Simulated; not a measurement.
# A scaling study of G0W0 on LiLa2HO3 (Immm), part 2 of 2

Wanted: scaling of time and memory of G0W0 for LiLa2HO3 (Immm), at one physical accuracy.

G0W0 on LDA, plane waves, PAW. Known limits of the many-body steps: not at the basis limit; f levels unsure; no spin-orbit coupling.

So far. Step 7 (8 threads, 4×4×4 mesh): Against the run with 4×4×4 mesh, 92 empty bands, screening to 60 eV, the gap moves by +0.000 eV.

## Step 8: 14 atoms (2×1×1 cells), 2×4×4 mesh

Input file input.yaml:

```yaml
crystal:
  lattice:
    - [-3.581696, 3.798394, 12.930576]
    - [1.790848, -1.899197, 6.465288]
    - [1.790848, 1.899197, -6.465288]
  atoms:
    - { symbol: Li, position: [0.0, 0.0, 0.0] }
    - { symbol: La, position: [0.181723, 0.363446, 0.0] }
    - { symbol: La, position: [0.318277, 0.636554, 0.0] }
    - { symbol: H, position: [0.0, 0.5, 0.5] }
    - { symbol: O, position: [0.25, 0.0, 0.5] }
    - { symbol: O, position: [0.411387, 0.822774, 0.0] }
    - { symbol: O, position: [0.088613, 0.177226, 0.0] }
    - { symbol: Li, position: [0.5, 0.0, 0.0] }
    - { symbol: La, position: [0.681723, 0.363446, 0.0] }
    - { symbol: La, position: [0.818277, 0.636554, 0.0] }
    - { symbol: H, position: [0.5, 0.5, 0.5] }
    - { symbol: O, position: [0.75, 0.0, 0.5] }
    - { symbol: O, position: [0.911387, 0.822774, 0.0] }
    - { symbol: O, position: [0.588613, 0.177226, 0.0] }
kpoints:
  mp_grid: { grid: [2, 4, 4] }
hamiltonian:
  xc: lda
scf:
  occupations: { method: fixed }
gw:
  n_empty_bands: 184
  ecut_chi: 60.0
  qp_bands: [v1, c1]
  qp_kpoints: band_edges
  screening: { model: contour_deformation }
```

The run is started by

```console
> dft run input.yaml --threads 16 --pin off --max-ram 36864MiB --backend cpu --events-out ev --progress --plain --runs-dir out
```

Numbers of over 12 decimals in the logs are rounded to 6 here.

What it wrote:

```text
[...]
Crystal: 14 atoms, lattice volume = 175.917 Å³
Basis set: ecut = 420 eV, 3429 PW (Γ)
Bands: 58, of which v1, the nominal top of the filled ones, is band 44 counted from 1 (43 counted from 0)
Symmetry: 8 space group operations
[...]
k-points: 14 of 32
[...]
11    45     13.5912   -15.6142    -7.1262   -26.0932  0.7530    17.2840    16.9440  root ?
    12    44     10.1550   -21.1408     3.6168   -17.3368  0.7672     9.9674     9.9678  root
    12    45     11.9356    -8.8927    -4.3744   -14.7950  0.8066    13.4938    13.4635  root
    13    44      9.5998   -19.5960     3.2168   -16.1501  0.7698     9.3700     9.3707  root
    13    45     12.8004   -11.3622    -5.2236   -18.8028  0.7841    15.1039    15.0174  root
[key lines of the parts left out:]
SCF converged after 8 iterations
Free energy (F): -28092.662322 eV
Fermi energy:    10.160485 eV
```

It took 52 s on 16 threads of Arm Neoverse V1, shared host; peak memory 2.4 GiB.

This step gave:

- bands summed: 228
- RPA ε∞ on this mesh (eigenvalues): 5.065, 5.326, 5.723
- plane waves in the screening matrix: 189
- G0W0 gap on the mesh: 3.488 eV
- k of the valence top: 0, -0.5, -0.5
- k of the conduction bottom: -0.5, 0.25, -0.25
- starting gap on the mesh: 1.775 eV
- least direct G0W0 gap on the computed points: 3.496 eV

The gap on the mesh goes from 1.78 eV to 3.49 eV, a correction of +1.71 eV. Between the two edge states, bare exchange in place of the xc potential would open the gap by 9.69 eV, and correlation takes back 7.98 eV.

## Step 9: 28 atoms (2×2×1 cells), 2×2×4 mesh

Input file input.yaml:

```yaml
crystal:
  lattice:
    - [-3.581696, 3.798394, 12.930576]
    - [3.581696, -3.798394, 12.930576]
    - [1.790848, 1.899197, -6.465288]
  atoms:
    - { symbol: Li, position: [0.0, 0.0, 0.0] }
    - { symbol: La, position: [0.181723, 0.181723, 0.0] }
    - { symbol: La, position: [0.318277, 0.318277, 0.0] }
    - { symbol: H, position: [0.0, 0.25, 0.5] }
    - { symbol: O, position: [0.25, 0.0, 0.5] }
    - { symbol: O, position: [0.411387, 0.411387, 0.0] }
    - { symbol: O, position: [0.088613, 0.088613, 0.0] }
    - { symbol: Li, position: [0.0, 0.5, 0.0] }
    - { symbol: La, position: [0.181723, 0.681723, 0.0] }
    - { symbol: La, position: [0.318277, 0.818277, 0.0] }
    - { symbol: H, position: [0.0, 0.75, 0.5] }
    - { symbol: O, position: [0.25, 0.5, 0.5] }
    - { symbol: O, position: [0.411387, 0.911387, 0.0] }
    - { symbol: O, position: [0.088613, 0.588613, 0.0] }
    - { symbol: Li, position: [0.5, 0.0, 0.0] }
    - { symbol: La, position: [0.681723, 0.181723, 0.0] }
    - { symbol: La, position: [0.818277, 0.318277, 0.0] }
    - { symbol: H, position: [0.5, 0.25, 0.5] }
    - { symbol: O, position: [0.75, 0.0, 0.5] }
    - { symbol: O, position: [0.911387, 0.411387, 0.0] }
    - { symbol: O, position: [0.588613, 0.088613, 0.0] }
    - { symbol: Li, position: [0.5, 0.5, 0.0] }
    - { symbol: La, position: [0.681723, 0.681723, 0.0] }
    - { symbol: La, position: [0.818277, 0.818277, 0.0] }
    - { symbol: H, position: [0.5, 0.75, 0.5] }
    - { symbol: O, position: [0.75, 0.5, 0.5] }
    - { symbol: O, position: [0.911387, 0.911387, 0.0] }
    - { symbol: O, position: [0.588613, 0.588613, 0.0] }
kpoints:
  mp_grid: { grid: [2, 2, 4] }
hamiltonian:
  xc: lda
scf:
  occupations: { method: fixed }
gw:
  n_empty_bands: 368
  ecut_chi: 60.0
  qp_bands: [v1, c1]
  qp_kpoints: band_edges
  screening: { model: contour_deformation }
```

What it wrote:

```text
[...]
Crystal: 28 atoms, lattice volume = 351.833 Å³
Basis set: ecut = 420 eV, 6885 PW (Γ)
Bands: 116, of which v1, the nominal top of the filled ones, is band 88 counted from 1 (87 counted from 0)
Symmetry: 8 space group operations
[...]
k-points: 12 of 16
[...]
6    88      9.3512   -19.8651     3.5116   -16.0604  0.7655     9.0569     9.0582  root
     6    89     12.7835   -11.4932    -5.6284   -19.5507  0.7820    15.3260    15.2126  root ?
     8    88      9.5998   -19.5960     3.2170   -16.1501  0.7698     9.3702     9.3709  root
     8    89     12.8004   -11.3622    -5.2234   -18.8028  0.7841    15.1042    15.0176  root
    10    88     10.1550   -21.1408     3.6170   -17.3368  0.7672     9.9675     9.9680  root
    10    89     11.9356    -8.8927    -4.3741   -14.7950  0.8066    13.4941    13.4638  root
[key lines of the parts left out:]
SCF converged after 8 iterations
Free energy (F): -56185.324644 eV
Fermi energy:    10.160483 eV
```

It took 4.2 min on 16 threads; peak memory 7.2 GiB; 60 min of CPU time.

Numbers from this step:

```yaml
bands_summed: 456
rpa_eps_infinity_on_this_mesh_eigenvalues: 5.065, 5.326, 5.723
plane_waves_in_the_screening_matrix: 373
g0w0_gap_on_the_mesh: 3.488 eV
k_of_the_valence_top: 0, 0, -0.5
k_of_the_conduction_bottom: -0.5, -0.5, 0.25
starting_gap_on_the_mesh: 1.775 eV
least_direct_g0w0_gap_on_the_computed_points: 3.496 eV
```

The gap on the mesh goes from 1.78 eV to 3.49 eV, a correction of +1.71 eV. Between the two edge states, bare exchange in place of the xc potential would open the gap by 9.69 eV, and correlation takes back 7.98 eV.

## Step 10: 56 atoms (2×2×2 cells), 2×2×2 mesh

Input file input.yaml:

```yaml
crystal:
  lattice:
    - [-3.581696, 3.798394, 12.930576]
    - [3.581696, -3.798394, 12.930576]
    - [3.581696, 3.798394, -12.930576]
  atoms:
    - { symbol: Li, position: [0.0, 0.0, 0.0] }
    - { symbol: La, position: [0.181723, 0.181723, 0.0] }
    - { symbol: La, position: [0.318277, 0.318277, 0.0] }
    - { symbol: H, position: [0.0, 0.25, 0.25] }
    - { symbol: O, position: [0.25, 0.0, 0.25] }
    - { symbol: O, position: [0.411387, 0.411387, 0.0] }
    - { symbol: O, position: [0.088613, 0.088613, 0.0] }
    - { symbol: Li, position: [0.0, 0.0, 0.5] }
    - { symbol: La, position: [0.181723, 0.181723, 0.5] }
    - { symbol: La, position: [0.318277, 0.318277, 0.5] }
    - { symbol: H, position: [0.0, 0.25, 0.75] }
    - { symbol: O, position: [0.25, 0.0, 0.75] }
    - { symbol: O, position: [0.411387, 0.411387, 0.5] }
    - { symbol: O, position: [0.088613, 0.088613, 0.5] }
    - { symbol: Li, position: [0.0, 0.5, 0.0] }
    - { symbol: La, position: [0.181723, 0.681723, 0.0] }
    - { symbol: La, position: [0.318277, 0.818277, 0.0] }
    - { symbol: H, position: [0.0, 0.75, 0.25] }
    - { symbol: O, position: [0.25, 0.5, 0.25] }
    - { symbol: O, position: [0.411387, 0.911387, 0.0] }
    - { symbol: O, position: [0.088613, 0.588613, 0.0] }
    - { symbol: Li, position: [0.0, 0.5, 0.5] }
    - { symbol: La, position: [0.181723, 0.681723, 0.5] }
    - { symbol: La, position: [0.318277, 0.818277, 0.5] }
    - { symbol: H, position: [0.0, 0.75, 0.75] }
    - { symbol: O, position: [0.25, 0.5, 0.75] }
    - { symbol: O, position: [0.411387, 0.911387, 0.5] }
    - { symbol: O, position: [0.088613, 0.588613, 0.5] }
    - { symbol: Li, position: [0.5, 0.0, 0.0] }
    - { symbol: La, position: [0.681723, 0.181723, 0.0] }
    - { symbol: La, position: [0.818277, 0.318277, 0.0] }
    - { symbol: H, position: [0.5, 0.25, 0.25] }
    - { symbol: O, position: [0.75, 0.0, 0.25] }
    - { symbol: O, position: [0.911387, 0.411387, 0.0] }
    - { symbol: O, position: [0.588613, 0.088613, 0.0] }
    - { symbol: Li, position: [0.5, 0.0, 0.5] }
    - { symbol: La, position: [0.681723, 0.181723, 0.5] }
    - { symbol: La, position: [0.818277, 0.318277, 0.5] }
    - { symbol: H, position: [0.5, 0.25, 0.75] }
    - { symbol: O, position: [0.75, 0.0, 0.75] }
    - { symbol: O, position: [0.911387, 0.411387, 0.5] }
    - { symbol: O, position: [0.588613, 0.088613, 0.5] }
    - { symbol: Li, position: [0.5, 0.5, 0.0] }
    - { symbol: La, position: [0.681723, 0.681723, 0.0] }
    - { symbol: La, position: [0.818277, 0.818277, 0.0] }
    - { symbol: H, position: [0.5, 0.75, 0.25] }
    - { symbol: O, position: [0.75, 0.5, 0.25] }
    - { symbol: O, position: [0.911387, 0.911387, 0.0] }
    - { symbol: O, position: [0.588613, 0.588613, 0.0] }
    - { symbol: Li, position: [0.5, 0.5, 0.5] }
    - { symbol: La, position: [0.681723, 0.681723, 0.5] }
    - { symbol: La, position: [0.818277, 0.818277, 0.5] }
    - { symbol: H, position: [0.5, 0.75, 0.75] }
    - { symbol: O, position: [0.75, 0.5, 0.75] }
    - { symbol: O, position: [0.911387, 0.911387, 0.5] }
    - { symbol: O, position: [0.588613, 0.588613, 0.5] }
kpoints:
  mp_grid: { grid: [2, 2, 2] }
hamiltonian:
  xc: lda
scf:
  occupations: { method: fixed }
gw:
  n_empty_bands: 736
  ecut_chi: 60.0
  qp_bands: [v1, c1]
  qp_kpoints: band_edges
  screening: { model: contour_deformation }
```

What it wrote:

```text
[...]
Crystal: 56 atoms, lattice volume = 703.666 Å³
Basis set: ecut = 420 eV, 13761 PW (Γ)
Bands: 232, of which v1, the nominal top of the filled ones, is band 176 counted from 1 (175 counted from 0)
Symmetry: 64 space group operations
[...]
k-points: 5 of 8
[...]
2   177     12.9396   -12.0153    -5.5739   -20.0265  0.7781    15.4946    15.3769  root ?
     3   176      9.5998   -19.5960     3.2170   -16.1501  0.7698     9.3703     9.3710  root
     3   177     12.7835   -11.4932    -5.6284   -19.5507  0.7820    15.3260    15.2126  root ?
     4   176     10.1550   -21.1408     3.6170   -17.3368  0.7672     9.9676     9.9680  root
     4   177     11.9356    -8.8927    -4.3742   -14.7950  0.8066    13.4940    13.4637  root
[key lines of the parts left out:]
SCF converged after 8 iterations
Free energy (F): -112370.649289 eV
Fermi energy:    10.160483 eV
```

Run time: 6.5 min. Hardware: 16 threads; peak memory 15 GiB; 1.6 h of CPU time.

Numbers from this step:

```yaml
bands_summed: 912
rpa_eps_infinity_on_this_mesh_eigenvalues: 5.065, 5.326, 5.723
plane_waves_in_the_screening_matrix: 737
g0w0_gap_on_the_mesh: 3.488 eV
k_of_the_valence_top: 0, 0, 0
k_of_the_conduction_bottom: -0.5, -0.5, -0.5
starting_gap_on_the_mesh: 1.775 eV
least_direct_g0w0_gap_on_the_computed_points: 3.496 eV
```

The gap on the mesh goes from 1.78 eV to 3.49 eV, a correction of +1.71 eV. Between the two edge states, bare exchange in place of the xc potential would open the gap by 9.69 eV, and correlation takes back 7.98 eV.

## Step 11: The runs together

A supercell on the folded mesh samples the same points as the primitive cell, so the gap should stay. Times are wall times on shared hardware, named with each run.

```csv
run,mesh,irreducible k,bands,screening plane waves,threads,gap (eV),time,CPU time,host memory (GiB)
7 atoms (1×1×1 cells),4×4×4,18,114,101,16,3.489,20 s,3.8 min,0.95
no symmetry,4×4×4,36,114,101,16,3.489,68 s,13 min,1.5
1 thread,4×4×4,18,114,101,1,3.489,2.7 min,2.7 min,0.44
2 threads,4×4×4,18,114,101,2,3.489,84 s,2.7 min,0.44
4 threads,4×4×4,18,114,101,4,3.489,46 s,2.8 min,0.50
8 threads,4×4×4,18,114,101,8,3.489,27 s,3.1 min,0.64
14 atoms (2×1×1 cells),2×4×4,14,228,189,16,3.488,52 s,12 min,2.4
28 atoms (2×2×1 cells),2×2×4,12,456,373,16,3.488,4.2 min,60 min,7.2
56 atoms (2×2×2 cells),2×2×2,5,912,737,16,3.488,6.5 min,1.6 h,15
```

## Step 12: Results

| Quantity | Value |
| --- | --- |
| 7 atoms (1×1×1 cells) | 20 s, gap 3.49 eV |
| no symmetry | 68 s, gap 3.49 eV |
| 1 thread | 2.7 min, gap 3.49 eV |
| 2 threads | 84 s, gap 3.49 eV |
| 4 threads | 46 s, gap 3.49 eV |
| 8 threads | 27 s, gap 3.49 eV |
| 14 atoms (2×1×1 cells) | 52 s, gap 3.49 eV |
| 28 atoms (2×2×1 cells) | 4.2 min, gap 3.49 eV |
| 56 atoms (2×2×2 cells) | 6.5 min, gap 3.49 eV |

What this shows: From 7 to 56 atoms the gap stays within 0.001 eV, while the time grows 20-fold. Without symmetry the mesh holds 36 points in place of 18, the run takes 3.5 times as long and the gap changes by +0.000 eV. Going from 1 to 16 threads speeds the run 8.2-fold, an efficiency of about 51 %. The host was shared, so single times are good to a factor of about two.

[Paths, hosts, dates, memory and timing lines, banners, echoed tables and standing remarks are left out of the program output.]

[Logs are printed without paths, hosts, clocks, repeated set-up lines and the standing remarks that a program may print on its own settings, such as how far it seeks lower states.]

[Runs of the session that timed out or met a known fault of the program may be left out.]

[Cells called generated may have been cut or substituted from an entry of the Crystallography Open Database or the Materials Project.]

[Hosts, paths, dates, database ids (printed as entryN), source tags and the programs' standing remarks are cut or masked in the printed files.]
